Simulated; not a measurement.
# Effective band structure of Fe3Ge, part 2 of 2

How much of the parent's band structure survives the superstructure in Fe3Ge?

DFT, r2SCAN, plane-wave PAW, default files, scalar-relativistic.

So far: Set-up; Unfolding onto the small cell.

## Step 2: Unfolding onto the small cell (continued)

The DOS has structure finer than the step of the table below, so its rows give means over 2 eV, whole bins alone (the curve runs from -26.9 to 6.83 eV). Peaks (eV: height): total -25.4: 100; Fe 3d -4.0: 7.41, -2.3: 9.09, -1.7: 9.97, 1.9: 6.62; Ge 4p -6.7: 1.10, -4.9: 0.781, -3.8: 2.36, 2.4: 0.450; Fe 4s -6.7: 0.662, -4.5: 0.407, 3.6: 0.612, 5.0: 0.783; Ge 4s -10.2: 1.52, 3.6: 0.245, 5.0: 0.233.

* holds the states left over by the projection beside any projected weight of its own. The DOS by E, zero at the Fermi level; means over each step; values in states/eV/cell:

```
E (eV)  total    Fe 3d   Ge 4p   Fe 4s    Ge 4s   Fe 4p*    Ge 3d
   -14      0        0       0       0        0        0        0
   -12  0.314  0.00844  0.0113   0.155    0.137  0.00246        0
   -10  0.686   0.0815  0.0127   0.127    0.454   0.0102        0
    -8  0.104   0.0122  0.0501  0.0382  0.00246  0.00140        0
    -6   1.72    0.733   0.622   0.290   0.0529   0.0202   4.2e-4
    -4   3.85     2.95   0.631   0.179   0.0152   0.0743  0.00109
    -2   5.90     5.42   0.164   0.129   0.0251    0.161  0.00150
     0   2.54     2.05   0.237  0.0974   0.0395    0.114   8.9e-4
     2   3.38     2.87   0.274  0.0862   0.0658   0.0820   2.8e-4
     4   1.30    0.398   0.223   0.340    0.131    0.207   2.0e-4
```

Simulated valence spectra by photon energy, shown to 13 eV, since a deeper line would dwarf them at some energies; the 100 % can be that line's tail at the edge; this run's widths, added to any smearing of the DOS itself: Gaussian 0.2 eV, Lorentzian 0.1 eV plus 0.03 an eV of depth. Table of intensity by binding energy, zero at the Fermi level; values in % of the maximum within 13 eV:

```
binding energy (eV)  21.2 eV  100 eV  1486.7 eV  2150 eV  5950 eV
               -1.0    0.944   0.922       1.13     1.22    0.746
               -0.5     1.82    1.76       2.05     2.20     1.32
                0.0     21.2    20.1       22.4     24.0     14.6
                0.5     27.2    25.2       29.2     32.1     21.5
                1.0     40.5    39.0       42.1     44.2     24.0
                1.5     90.7    90.7       90.8     90.9     36.2
                2.0     53.8    53.4       54.8     55.8     25.7
                2.5     75.9    75.3       78.4     81.1     41.8
                3.0     47.7    46.6       49.5     51.6     27.6
                3.5     53.9    48.6       55.5     59.8     34.5
                4.0     64.5    56.6       67.2     74.1     46.8
                4.5     33.6    28.7       37.3     43.2     34.4
                5.0     26.9    20.3       30.3     36.9     32.8
                5.5     20.9    15.1       24.5     30.8     30.2
                6.0     10.5    6.56       14.2     19.6     24.2
                6.5     13.9    6.87       20.9     30.9     43.3
                7.0     8.94    4.08       13.9     20.8     29.7
                7.5     2.35    1.18       3.97     5.88     8.34
                8.0    0.939   0.663       1.88     2.67     3.75
                8.5    0.623   0.520       1.63     2.38     3.70
                9.0    0.514   0.490       1.94     3.02     5.39
                9.5    0.593   0.642       3.55     5.98     12.2
               10.0     1.80    2.13       15.5     27.8     61.4
               10.5     2.26    2.62       23.2     42.0     93.8
               11.0     1.14    1.36       14.1     25.6     56.5
               11.5        -   0.782       8.91     16.0     34.9
               12.0        -   0.514       5.82     10.3     22.0
               12.5        -   0.357       3.32     5.65     11.5
```

Maxima picked by a test of local sharpness, so broad peaks and shoulders can be missing; peaks within 0.45 eV of a curve's cut are left out. Valence peaks, by row:

```
photon energy (eV)  binding energy (eV)  height (% of the maximum within 13 eV)  main shell  its share (%)
              21.2                 6.65                                   15.03       Ge 4p          54.29
              21.2                 5.05                                   27.02       Fe 3d          72.68
              21.2                 3.85                                   72.19       Fe 3d          82.68
              21.2                  2.3                                   89.77       Fe 3d          97.09
              21.2                  1.6                                     100       Fe 3d          97.74
              21.2                 0.25                                   47.62       Fe 3d          93.55
               100                25.35                                   96.64       Ge 3d          99.93
               100                  6.6                                   7.189       Fe 3d          92.58
               100                 5.05                                   20.41       Fe 3d          98.27
               100                  3.9                                   61.51       Fe 3d          99.27
               100                  2.3                                   89.28       Fe 3d          99.72
               100                  1.6                                     100       Fe 3d          99.83
               100                 0.25                                   45.75       Fe 3d          99.46
              1487                25.35                                   460.7       Ge 3d          99.98
              1487                 10.3                                   24.83       Ge 4s           80.2
              1487                 6.65                                   22.66       Ge 4p          40.18
              1487                 5.05                                   30.39       Fe 3d          63.42
              1487                 3.85                                   74.96       Fe 3d          78.13
              1487                  2.3                                   91.73       Fe 3d          93.24
              1487                  1.6                                     100       Fe 3d          95.91
              1487                 0.25                                   50.17       Fe 3d          87.12
              2150                25.35                                   484.7       Ge 3d          99.97
              2150                10.35                                   44.84       Ge 4s          84.31
              2150                 6.65                                   33.74       Ge 4p          42.76
              2150                 5.05                                   36.98       Fe 3d          50.77
              2150                 3.85                                   83.45       Fe 3d          68.37
              2150                  2.3                                   93.79       Fe 3d          88.83
              2150                  1.6                                     100       Fe 3d          93.43
              2150                 0.25                                    53.4       Fe 3d          79.74
              5950                25.35                                   194.7       Ge 3d          99.89
              5950                10.35                                     100       Ge 4s           89.9
              5950                 6.65                                   47.63       Fe 4s          39.21
              5950                 4.95                                    32.9       Ge 4p          45.88
              5950                 3.85                                    53.8       Ge 4p          48.38
              5950                 2.35                                   45.05       Fe 3d          58.71
              5950                  1.6                                   39.69       Fe 3d          76.07
              5950                 0.25                                   31.59       Fe 3d          43.56
```

Shapes are the site's partial DOS without matrix elements, which overweights lines from ligand s bands. The intensity by emission energy less the core level's binding energy, zero at the Fermi level; read off at these points; values in % of the unpolarised maximum:

```
emission energy less the core level's binding energy (eV)  Ge K-beta valence  Ge L3-N1  Fe L-alpha
                                                    -26.0              0.525     0.221      0.0787
                                                    -25.0              0.580     0.252      0.0967
                                                    -24.0              0.640     0.291      0.0712
                                                    -23.0              0.713     0.339      0.0722
                                                    -22.0              0.800     0.400      0.0784
                                                    -21.0              0.905     0.481      0.0868
                                                    -20.0               1.03     0.588      0.0974
                                                    -19.0               1.19     0.737       0.110
                                                    -18.0               1.39     0.951       0.126
                                                    -17.0               1.65      1.28       0.147
                                                    -16.0               1.99      1.81       0.173
                                                    -15.0               2.47      2.80       0.207
                                                    -14.0               3.19      4.99       0.257
                                                    -13.0               4.39      11.9       0.342
                                                    -12.0               6.40      33.4       0.568
                                                    -11.0               8.92      78.4        1.45
                                                    -10.5               10.1      99.4        2.36
                                                    -10.0               11.5      80.0        2.19
                                                     -9.0               17.3      20.2        1.11
                                                     -8.0               33.3      8.94        1.70
                                                     -7.0               65.8      11.1        6.11
                                                     -6.0               86.9      11.0        11.7
                                                     -5.0               97.8      6.25        28.7
                                                     -4.4              100.0      4.97        45.4
                                                     -4.0               97.9      4.90        64.1
                                                     -3.0               69.6      6.78        67.6
                                                     -2.0               47.0      5.29        93.6
                                                     -1.7               43.4      4.61        99.3
                                                     -1.0               37.8      5.32        59.8
                                                      0.0               26.3      4.17        28.9
                                                      1.0               13.4      1.18        3.62
```

Broadened DOS, unweighted empty DOS against E, zero at the Fermi level; read off at these points:

E (eV), broadened DOS, unweighted empty DOS (states/eV/cell) and a bar:
```
    -0.93       0.00 
    -0.72       0.00 
    -0.53       0.02 
    -0.33       0.18 #
    -0.12       0.75 ####
    -0.03       1.21 ######
     0.07       1.69 #########
     0.28       2.29 ############
     0.38       2.35 ############
     0.57       2.16 ###########
     0.78       1.73 #########
     0.97       1.30 #######
     1.18       1.42 ########
     1.38       2.39 #############
     1.57       3.75 ####################
     1.77       4.96 ##########################
     1.98       5.65 ##############################
     2.08       5.66 ##############################
     2.17       5.41 #############################
     2.38       4.25 #######################
     2.58       2.81 ###############
     2.67       2.26 ############
     2.88       1.65 #########
     3.08       1.44 ########
     3.27       1.42 ########
     3.48       1.53 ########
     3.67       1.58 ########
     3.88       1.40 #######
     4.08       1.10 ######
     4.28       0.88 #####
     4.47       0.94 #####
     4.67       1.25 #######
     4.88       1.56 ########
     4.97       1.65 #########
     5.08       1.66 #########
     5.17       1.61 #########
     5.38       1.45 ########
     5.58       1.30 #######
     5.78       1.19 ######
     5.97       1.18 ######
     6.17       1.31 #######
```

The spectra weight each projected shell by its atomic cross section (Dirac–Hartree–Slater) and angular factor, for linear light with the analyser at 54.7° from the polarisation. Broadening, on top of any smearing of the DOS itself: a Gaussian of 0.2 eV and a Lorentzian of 0.1 eV plus 0.03 times the binding energy (full widths), Fermi edge at 77 K. Curves are cut 10 eV under the photon energy, above any shell that the free atom's threshold puts out of reach, or at the lower edge of the window: 11.2 eV at 21.2 eV, 26.9 eV at 100 eV, 26.9 eV at 1486.7 eV, 26.9 eV at 2150 eV and 26.9 eV at 5950 eV. A star in tables and legends marks shells that hold the states left over by the projection (1.6 % of the filled ones), a stand-in for orbitals that the files don't project on. Dipole terms alone, which is rough above 3 keV; no background, satellites or final-state effects.

Share of each shell in the spectrum's area (%), by photon energy:

```
shell  21.2 eV  100 eV  1486.7 eV  2150 eV  5950 eV
Ge 4s      0.0     0.3        3.5      6.1     23.9
Ge 4p     11.2     0.2        3.9      5.7     11.1
Ge 3d      0.0    31.8       63.2     60.5     39.7
Fe 4s      0.4     0.2        2.1      3.5     12.3
Fe 3d     88.1    67.5       27.0     24.0     12.7
```

States with weight above 0.08 nearest the zero at Γ of the zone, within the window kept, -7.6 to 3.2 eV (levels that the program groups as degenerate share a row):

```
E (eV)  weight, total  spin
 -5.06           0.10    up
 -3.60           1.52    up
 -2.40           0.19  down
 -2.17           1.38    up
 -1.78           0.68    up
 -1.51           1.12  down
  1.13           1.06  down
  2.22           0.12    up
  2.47           1.29  down
  2.49           0.13  down
```

States with weight above 0.08 nearest the zero at H of the zone, within the window kept, -7.6 to 3.2 eV (levels that the program groups as degenerate share a row):

```
E (eV)  weight, total  spin
 -5.06           1.56    up
 -3.78           0.10  down
 -2.40           1.63  down
 -1.78           1.98    up
 -1.51           0.11  down
  1.13           1.66  down
  2.22           0.10    up
  2.49           0.12  down
```

States with weight above 0.08 nearest the zero at N of the zone, within the window kept, -7.6 to 3.2 eV (levels that the program groups as degenerate share a row):

```
E (eV)  weight, total  spin
 -2.21           0.49    up
 -1.96           0.38    up
 -1.76           0.50    up
 -1.36           0.74  down
 -1.34           0.74    up
  1.00           0.21  down
  1.47           0.39  down
  1.75           0.73  down
  2.10           0.50  down
  2.15           0.26  down
```

States with weight above 0.08 nearest the zero at P of the zone, within the window kept, -7.6 to 3.2 eV (levels that the program groups as degenerate share a row):

```
E (eV)  weight, total  spin
 -2.40           0.09  down
 -2.17           0.31    up
 -1.78           0.17    up
 -1.72           1.00    up
 -1.51           0.89  down
  1.13           0.14  down
  2.16           1.00  down
  2.22           0.39    up
  2.47           0.35  down
  2.49           0.38  down
```

At the Fermi level the DOS is 2.71 states/eV a cell, and on the broadened curves Fe 3d holds 82 % of the total there.

## Step 3: What came out

| Item | Value |
| --- | --- |
| least gap of the main run, on its meshes and path | under 0.05 eV or none |
| weight of the stored levels near the edges (6 eV each way at most) held by levels of under half a state | 39 %, in 16.1 levels a point |
| strongest listed peak within 13 eV of the zero, at 1486.7 eV | 1.6 eV binding, mostly Fe 3d |
| strongest listed peak within 13 eV of the zero, at 21.2 eV | 1.6 eV binding, mostly Fe 3d |
| Fe 3d centre of the filled part | -2.70 eV (6.9 states an atom) |

In words: In Fe3Ge, 25 % of the unfolded weight of the stored levels near the edges (6 eV each way at most) lies in levels of weight 0.8 or more, which follow one band of the small cell, and 39 % in levels under 0.5; close or degenerate levels can share a band's weight without a visible splitting, and the cell has no clear gap on its mesh. At 21.2 eV the valence spectrum has its highest listed peaks within 10.8 eV at 0.2 eV (Fe 3d), 1.6 eV (Fe 3d), 2.3 eV (Fe 3d), 3.9 eV (Fe 3d) and 5.0 eV (Fe 3d). At 1486.7 eV the valence spectrum has its highest listed peaks within 13 eV at 0.2 eV (Fe 3d), 1.6 eV (Fe 3d), 2.3 eV (Fe 3d), 3.9 eV (Fe 3d) and 5.0 eV (Fe 3d), and the deeper Ge 3d line at 25.4 eV is higher still (without the spin–orbit splitting that a measurement shows). The shell named is the one with most of the intensity, cross sections included, not always the one with most states there. In the main run, from 1486.7 eV towards hard X-rays the Ge 4s share grows by 20 points, as its cross section falls more slowly with photon energy than those of the shells it gains on. The state is magnetic, reached from one typed start; no other magnetic start was tried. The structure comes from a computed Materials Project entry, not from a measurement. Semilocal functionals put filled localised shells such as Ge 3d too near the top of the filled states. r²SCAN tends to overstate moments in itinerant metals. The small cell is a construct: the lattice that results if the sites told apart by the superstructure are taken as alike. No such crystal need exist. Point labels of the unfolded spectra are those of the small cell's ideal zone; band tables of other cells use their own zones, and a strained cell shifts the points a little. In an ordered cell, fractional weights come from the new period, which folds the small cell's bands onto each other and mixes them.

Run time: 55 s on 2 threads of Arm Neoverse V1, shared host (SCF, states at listed k-points, bands and DOS, r2SCAN, spin-polarised, Fe3Ge, 4 atoms, k-mesh 10×10×10, cutoff 500 eV, dense mesh 14×14×14).

[Logs are printed without paths, hosts, clocks, repeated set-up lines and the standing remarks that a program may print on its own settings, such as how far it seeks lower states.]

[Hosts, paths, dates, database ids (printed as entryN), source tags and the programs' standing remarks are cut or masked in the printed files.]

[Maps of the electrostatic potential energy from the program leave out the sawtooth potential of an applied field or a dipole correction, so their vacuum need not be flat; work functions include it.]
